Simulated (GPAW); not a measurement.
## ZnCdS2 (P3m1): G0W0 on several meshes in GPAW

Aim: the GW shift of ZnCdS2 (P3m1) against the k mesh.

Program: GPAW 26.7.0. Level of theory: LDA and many-body steps on it, plane waves. Results are calculated unless marked as measured.

## Step 1: Starting point

It takes space group P3m1 (No. 156, trigonal). The conventional cell has a = 4.011 Å, b = 4.011 Å, c = 6.631 Å, α = 90.00°, β = 90.00°, γ = 120.00°. Nearest to Zn lie 4 S at 2.35 to 2.42 Å. Nearest to Cd lie 4 S at 2.52 to 2.56 Å. S has 3 Zn at 2.42 Å and 1 Cd at 2.56 Å nearest. Nearest to S lie 1 Zn at 2.35 Å and 3 Cd at 2.52 Å. Farther neighbours and most contacts between anions are not listed.

As a file:

```
Zn Cd S
1.0
     4.01080    0.00000    0.00000
    -2.00540    3.47346    0.00000
     0.00000    0.00000    6.63060
Zn Cd S
1 1 2
Cartesian
  0.0000 0.0000 6.6290
  0.0000 2.3156 3.3526
  0.0000 2.3156 5.9146
  0.0000 0.0000 2.3512
```

The cell and positions are those that the Materials Project relaxed with its own functionals (PBE, PBE+U or r2SCAN), kept fixed.

## Step 2: Empty states on the mesh, 3×3×2 mesh, 219 bands

This step: GPAW 26.7.0; DFT, LDA, plane waves, PAW.

The sums over transitions need many empty states on a uniform mesh; this step solves for them.

File run.py:

```python
import json
import numpy as np
from gpaw.mpi import world
from gpaw import GPAW

calc = GPAW('gs.gpw').fixed_density(kpts={'size': (3, 3, 2), 'gamma': True},
    nbands=255,
    convergence={'bands': 219},
    txt='nscf.txt')
calc.write('full.gpw', mode='all')
res = {}
kpts = calc.get_ibz_k_points()
res['kpts'] = kpts
res['eigenvalues'] = [calc.get_eigenvalues(kpt=k) for k in range(len(kpts))]
res['n_electrons'] = calc.get_number_of_electrons()

if world.rank == 0:
    with open('result.json', 'w') as f:
        json.dump(res, f, default=lambda x: x.tolist())
```

The run is started by

```bash
$ mpirun -n 4 gpaw python run.py
```

Numbers of over 12 decimals in the logs are rounded to 6 here.

The program printed:

```text
Diagonalizing LCAO Hamiltonian
Converting LCAO to pw mode
convergence criteria:
- Maximum integral of absolute [eigenst]ate change: 4e-08 eV^2 / valence electron
maximum number of iterations: 100

SCF iterations
|iter     |     time |      energy | eigst |  dens |
|iter:   1|  |             | +4.58 |       |
|iter:   2|  |             | +3.37 |       |
|iter:   3|  |             | +2.42 |       |
[...]
|iter:  13|  |             | -6.72 |       |
|iter:  14|  |             | -7.14 |       |
|iter:  15|  |             | -7.62c|       |
SCF steps: 15
  __  _  _
 | _ |_)|_||  |
 |__||  | ||/\| - 26.7.0

Input parameters:
  mode=PW(ecut=600.0),
  convergence={'bands': 219},
  gpts=array([24, 24, 40]),
  kpts=MonkhorstPack(size=(3, 3, 2), gamma=True),
  maxiter=100,
  nbands=255,
  occupations=Occupations(name='fermi-dirac', width=0.001, fixmagmom=False),
  parallel={},
  xc=XC(name='LDA')
# Writing to full.gpw (mode='all')
  [... matrices ...]

timing:  # [seconds]
  Total: 0.068  # ━━━━━━━━━━━━━━━━━━━━━━━━━━━━━━━━━━━━━━━━━━━━━━━━━━━━━━━━━━━
```

Elapsed: 53 s, on 4 MPI ranks of Arm Neoverse V1, shared host; peak memory 0.88 GiB; 3.5 min of CPU time.

This step gave:

```yaml
gap: 1.034 eV
k_of_the_valence_top: 0, 0, 0
k_of_the_conduction_bottom: 0, 0, 0
least_direct_gap: 1.034 eV
k_points_computed: 6
lowest_point_of_the_top_converged_band_above_the_valence_top: 88.5946 eV
```

On this mesh the gap is 1.034 eV.

## Step 3: 3×3×2

Now the one-shot GW correction: screening in the RPA, then the self-energy of the levels asked for.

This step: G0W0 on LDA, plane waves, PAW.

File run.py:

```python
import json
import numpy as np
from gpaw.mpi import world
from gpaw.response.g0w0 import G0W0

gw = G0W0('full.gpw',
    filename='gw',
    kpts=[0],
    bands=(16, 20),
    ecut=60,
    nbands=97,
    integrate_gamma='WS',
    ppa=True)
gw.calculate()
res = {mode: {k: v for k, v in r.items() if k != 'sigma_eskwn'}
       for mode, r in gw.all_results.items()}

if world.rank == 0:
    with open('result.json', 'w') as f:
        json.dump(res, f, default=lambda x: x.tolist())
```

The run is started by

```bash
$ mpirun -n 4 gpaw python run.py
```

The program printed:

```text
Using integrator: PointIntegrator
FrequencyGridDescriptor(from 0.000+0.000j to 0.000+27.211j eV, 2 points)
Nonperiodic BCs:  [False False False]
Using integrator: PointIntegrator
FrequencyGridDescriptor(from 0.000+0.000j to 0.000+27.211j eV, 2 points)
Nonperiodic BCs:  [False False False]
  ___  _ _ _
 |   || | | |
 | | || | | |
 |__ ||_____|
 |___|

BZ k-points: Symmetries present (total): 6

  [... matrices ...]
18 k-points: 3 x 3 x 2 Monkhorst-Pack grid + [0.000000,0.000000,1/4]
6 k-points in the irreducible part of the Brillouin zone
       k-points in crystal coordinates                weights
   0:     0.00000000    0.00000000    0.00000000          1/18
   1:     0.00000000    0.00000000    0.50000000          1/18
   2:     0.33333333    0.00000000    0.00000000          6/18
   3:     0.33333333    0.00000000    0.50000000          6/18
   4:     0.33333333    0.33333333    0.00000000          2/18
   5:     0.33333333    0.33333333    0.50000000          2/18

Distributing spins, k-points and bands (1 x 1 x 4) over 4 processes
Number of blocks: 1

Quasi particle states:
k-points (IBZ indices): [0]
Band range: (16, 20)
  [... matrices ...]
Computational parameters:
Plane wave cut-off: 60 eV
Number of bands: 97
Coulomb cutoff: None
Broadening: 0.1 eV

fxc modes: GW
Kernel: RPA
Using Godby-Needs plasmon-pole approximation:
  Fitting energy: i*E0, E0 = 1.000 Hartree
Summing all q:

Calculating screened Coulomb potential
No Coulomb truncation
FrequencyGridDescriptor(from 0.000+0.000j to 0.000+27.211j eV, 2 points)
Removing empty qpoint cache files...

Calculating chi0 body with:
    Ground state adapter containing:
    Number of spins: 1
    Number of kpoints: 18
    Number of irreducible kpoints: 6
    Number of completely occupied states: 18
    Number of partially occupied states: 18
    Occupied states memory: 6.328125 M / cpu

    Linear response parametrization:
    q_c: [0.0, 0.0, 0.0]
    Number of frequency points: 2
    Planewave cutoff: 60.0
    Number of bands: 97
    Number of planewaves: 99
    Broadening (eta): 1e-06
    comm.size: 4
    kncomm.size: 4
    blockcomm.size: 1

    Memory estimate of potentially large arrays:
        chi0_wGG: 0.299103 M / cpu
Integrating chi0 body.

Symmetries of q_c:
    Direct symmetries (Uq -> q): 6
    Indirect symmetries (TUq -> q): 6
In total 12 allowed symmetries.

  [... matrices ...]
6 groups of equivalent kpoints. 66.666667% reduction.

Integral kind: response function
Integrating chi0 head and wings.

Symmetries of q_c:
    Direct symmetries (Uq -> q): 6
    Indirect symmetries (TUq -> q): 6
In total 12 allowed symmetries.

  [... matrices ...]
6 groups of equivalent kpoints. 66.666667% reduction.

Integral kind: response function wings

Calculating chi0 body with:
    Ground state adapter containing:
    Number of spins: 1
    Number of kpoints: 18
    Number of irreducible kpoints: 6
    Number of completely occupied states: 18
    Number of partially occupied states: 18
    Occupied states memory: 6.328125 M / cpu

[... the further q-points ...]

Results:
f:      Occupation numbers
eps:     KS-eigenvalues [eV]
vxc:     KS vxc [eV]
exx:     Exact exchange [eV]
sigma:   Self-energies [eV]
dsigma:  Self-energy derivatives
Z:       Renormalization factors
qp:      QP-energies [eV]

k-point 0 (0): (0.000, 0.000, 0.000)                GW
band       f     eps     vxc     exx   sigma  dsigma       Z      qp
                                                                   GW
  16   1.000   3.098 -18.459 -21.401   2.706  -0.285   0.778   2.914
  17   1.000   3.098 -18.459 -21.401   2.705  -0.285   0.778   2.914
  18   0.000   4.132 -13.452  -8.896  -3.403  -0.244   0.804   5.060
  19   0.000   5.764 -13.285  -8.351  -3.663  -0.245   0.803   6.785
```

It took 16 s on 4 MPI ranks; peak memory 1.5 GiB.

This step gave:

```yaml
g0w0_gap_on_the_points_computed: 2.146 eV
least_direct_g0w0_gap_on_the_computed_points: 2.146 eV
z_at_the_valence_top: 0.7780
z_at_the_conduction_bottom: 0.8041
starting_gap_on_the_mesh: 1.034 eV
k_of_the_valence_top: 0, 0, 0
k_of_the_conduction_bottom: 0, 0, 0
```

The gap on the mesh goes from 1.03 eV to 2.15 eV, a correction of +1.11 eV.

## Step 4: Empty states on the mesh, 3×3×1 mesh, 107 bands

This step: DFT, LDA, plane waves, PAW.

File run.py:

```python
import json
import numpy as np
from gpaw.mpi import world
from gpaw import GPAW

calc = GPAW('gs.gpw').fixed_density(kpts={'size': (3, 3, 1), 'gamma': True},
    nbands=124,
    convergence={'bands': 107},
    txt='nscf.txt')
calc.write('full.gpw', mode='all')
res = {}
kpts = calc.get_ibz_k_points()
res['kpts'] = kpts
res['eigenvalues'] = [calc.get_eigenvalues(kpt=k) for k in range(len(kpts))]
res['n_electrons'] = calc.get_number_of_electrons()

if world.rank == 0:
    with open('result.json', 'w') as f:
        json.dump(res, f, default=lambda x: x.tolist())
```

The run is started by

```bash
$ mpirun -n 4 gpaw python run.py
```

The program printed:

```text
Diagonalizing LCAO Hamiltonian
Converting LCAO to pw mode
convergence criteria:
- Maximum integral of absolute [eigenst]ate change: 4e-08 eV^2 / valence electron
maximum number of iterations: 100

SCF iterations
|iter     |     time |      energy | eigst |  dens |
|iter:   1|  |             | +4.28 |       |
|iter:   2|  |             | +3.02 |       |
|iter:   3|  |             | +1.98 |       |
[...]
|iter:  16|  |             | -6.56 |       |
|iter:  17|  |             | -7.15 |       |
|iter:  18|  |             | -7.56c|       |
SCF steps: 18
  __  _  _
 | _ |_)|_||  |
 |__||  | ||/\| - 26.7.0

Input parameters:
  mode=PW(ecut=600.0),
  convergence={'bands': 107},
  gpts=array([24, 24, 40]),
  kpts=MonkhorstPack(size=(3, 3, 1), gamma=True),
  maxiter=100,
  nbands=124,
  occupations=Occupations(name='fermi-dirac', width=0.001, fixmagmom=False),
  parallel={},
  xc=XC(name='LDA')
# Writing to full.gpw (mode='all')
  [... matrices ...]

timing:  # [seconds]
  Total: 0.044  # ━━━━━━━━━━━━━━━━━━━━━━━━━━━━━━━━━━━━━━━━━━━━━━━━━━━━━━━━━━━
```

Run time: 15 s. Hardware: 4 MPI ranks; peak memory 0.72 GiB; 61 s of CPU time.

Numbers from this step:

```yaml
gap: 1.034 eV
k_of_the_valence_top: 0, 0, 0
k_of_the_conduction_bottom: 0, 0, 0
least_direct_gap: 1.034 eV
k_points_computed: 3
lowest_point_of_the_top_converged_band_above_the_valence_top: 49.76 eV
```

On this mesh the gap is 1.034 eV.

## Step 5: 3×3×1

This step: G0W0 on LDA, plane waves, PAW.

File run.py:

```python
import json
import numpy as np
from gpaw.mpi import world
from gpaw.response.g0w0 import G0W0

gw = G0W0('full.gpw',
    filename='gw',
    kpts=[0],
    bands=(16, 20),
    ecut=60,
    nbands=97,
    integrate_gamma='WS',
    ppa=True)
gw.calculate()
res = {mode: {k: v for k, v in r.items() if k != 'sigma_eskwn'}
       for mode, r in gw.all_results.items()}

if world.rank == 0:
    with open('result.json', 'w') as f:
        json.dump(res, f, default=lambda x: x.tolist())
```

The run is started by

```bash
$ mpirun -n 4 gpaw python run.py
```

The program printed:

```text
Using integrator: PointIntegrator
FrequencyGridDescriptor(from 0.000+0.000j to 0.000+27.211j eV, 2 points)
Nonperiodic BCs:  [False False False]
Using integrator: PointIntegrator
FrequencyGridDescriptor(from 0.000+0.000j to 0.000+27.211j eV, 2 points)
Nonperiodic BCs:  [False False False]
  ___  _ _ _
 |   || | | |
 | | || | | |
 |__ ||_____|
 |___|

BZ k-points: Symmetries present (total): 6

  [... matrices ...]
9 k-points: 3 x 3 x 1 Monkhorst-Pack grid
3 k-points in the irreducible part of the Brillouin zone
       k-points in crystal coordinates                weights
   0:     0.00000000    0.00000000    0.00000000          1/9
   1:     0.33333333    0.00000000    0.00000000          6/9
   2:     0.33333333    0.33333333    0.00000000          2/9

Distributing spins, k-points and bands (1 x 1 x 4) over 4 processes
Number of blocks: 1

Quasi particle states:
k-points (IBZ indices): [0]
Band range: (16, 20)
  [... matrices ...]
Computational parameters:
Plane wave cut-off: 60 eV
Number of bands: 97
Coulomb cutoff: None
Broadening: 0.1 eV

fxc modes: GW
Kernel: RPA
Using Godby-Needs plasmon-pole approximation:
  Fitting energy: i*E0, E0 = 1.000 Hartree
Summing all q:

Calculating screened Coulomb potential
No Coulomb truncation
FrequencyGridDescriptor(from 0.000+0.000j to 0.000+27.211j eV, 2 points)
Removing empty qpoint cache files...

Calculating chi0 body with:
    Ground state adapter containing:
    Number of spins: 1
    Number of kpoints: 9
    Number of irreducible kpoints: 3
    Number of completely occupied states: 18
    Number of partially occupied states: 18
    Occupied states memory: 6.328125 M / cpu

    Linear response parametrization:
    q_c: [0.0, 0.0, 0.0]
    Number of frequency points: 2
    Planewave cutoff: 60.0
    Number of bands: 97
    Number of planewaves: 99
    Broadening (eta): 1e-06
    comm.size: 4
    kncomm.size: 4
    blockcomm.size: 1

    Memory estimate of potentially large arrays:
        chi0_wGG: 0.299103 M / cpu
Integrating chi0 body.

Symmetries of q_c:
    Direct symmetries (Uq -> q): 6
    Indirect symmetries (TUq -> q): 6
In total 12 allowed symmetries.

  [... matrices ...]
3 groups of equivalent kpoints. 66.666667% reduction.

Integral kind: response function
Integrating chi0 head and wings.

Symmetries of q_c:
    Direct symmetries (Uq -> q): 6
    Indirect symmetries (TUq -> q): 6
In total 12 allowed symmetries.

  [... matrices ...]
3 groups of equivalent kpoints. 66.666667% reduction.

Integral kind: response function wings

Calculating chi0 body with:
    Ground state adapter containing:
    Number of spins: 1
    Number of kpoints: 9
    Number of irreducible kpoints: 3
    Number of completely occupied states: 18
    Number of partially occupied states: 18
    Occupied states memory: 6.328125 M / cpu

[... the further q-points ...]

Results:
f:      Occupation numbers
eps:     KS-eigenvalues [eV]
vxc:     KS vxc [eV]
exx:     Exact exchange [eV]
sigma:   Self-energies [eV]
dsigma:  Self-energy derivatives
Z:       Renormalization factors
qp:      QP-energies [eV]

k-point 0 (0): (0.000, 0.000, 0.000)                GW
band       f     eps     vxc     exx   sigma  dsigma       Z      qp
                                                                   GW
  16   1.000   3.098 -18.459 -21.388   2.790  -0.296   0.772   2.990
  17   1.000   3.098 -18.459 -21.388   2.790  -0.296   0.772   2.990
  18   0.000   4.132 -13.452  -8.757  -3.600  -0.255   0.797   5.004
  19   0.000   5.764 -13.285  -8.377  -3.732  -0.255   0.797   6.701
```

Run time: 8.7 s. Hardware: 4 MPI ranks; peak memory 1.4 GiB; 35 s of CPU time.

This step gave:

| Item | Value |
| --- | --- |
| G0W0 gap on the points computed | 2.014 eV |
| least direct G0W0 gap on the computed points | 2.014 eV |
| Z at the valence top | 0.7717 |
| Z at the conduction bottom | 0.7966 |
| starting gap on the mesh | 1.034 eV |
| k of the valence top | 0, 0, 0 |
| k of the conduction bottom | 0, 0, 0 |

Against G0W0 in GPAW (3×3×2 mesh, 97 bands, screening to 60 eV, Godby-Needs plasmon pole), the gap moves by −0.132 eV.

## Step 6: Side by side

Times are wall times on 4 MPI ranks of Arm Neoverse V1, shared host, good to a factor of about two.

```csv
run,mesh,bands,screening cutoff (eV),DFT gap (eV),gap on the mesh (eV),direct (eV),time
3×3×2,3×3×2,97,60,1.034,2.146,2.146,16 s
3×3×1,3×3×1,97,60,1.034,2.014,2.014,8.7 s
```

## Step 7: What came out

| Quantity | Value |
| --- | --- |
| 3×3×2 | 2.146 eV |
| 3×3×1 | 2.014 eV |
| known limits | not at the basis limit; no spin-orbit coupling; coarse k mesh |

3×3×1: −0.132 eV against 3×3×2. Bands and cutoff are finite, so the gap is not at the basis limit. The miss can reach some tenths of an eV and take either sign; the mesh is an error of its own. These stock PAW sets were not made for GW. In the G0W0 runs levels were corrected at 1 k point alone, so a gap called «on the mesh» is the least over those, and an edge elsewhere would be missed. The 3×3×2 mesh is coarse for this cell, which bears on the long-range parts of exchange and screening. Mesh or cutoff lie under what a gap needs, so these runs test behaviour and cost; their gaps are not to be quoted. The many-body steps are scalar-relativistic: spin-orbit coupling is not in them.

[Paths, hosts, dates, memory and timing lines, banners, echoed tables and standing remarks are left out of the program output.]

[Logs are printed without paths, hosts, clocks, repeated set-up lines and the standing remarks that a program may print on its own settings, such as how far it seeks lower states.]

[Runs of the session that timed out or met a known fault of the program may be left out.]

[Hosts, paths, dates, database ids (printed as entryN), source tags and the programs' standing remarks are cut or masked in the printed files.]
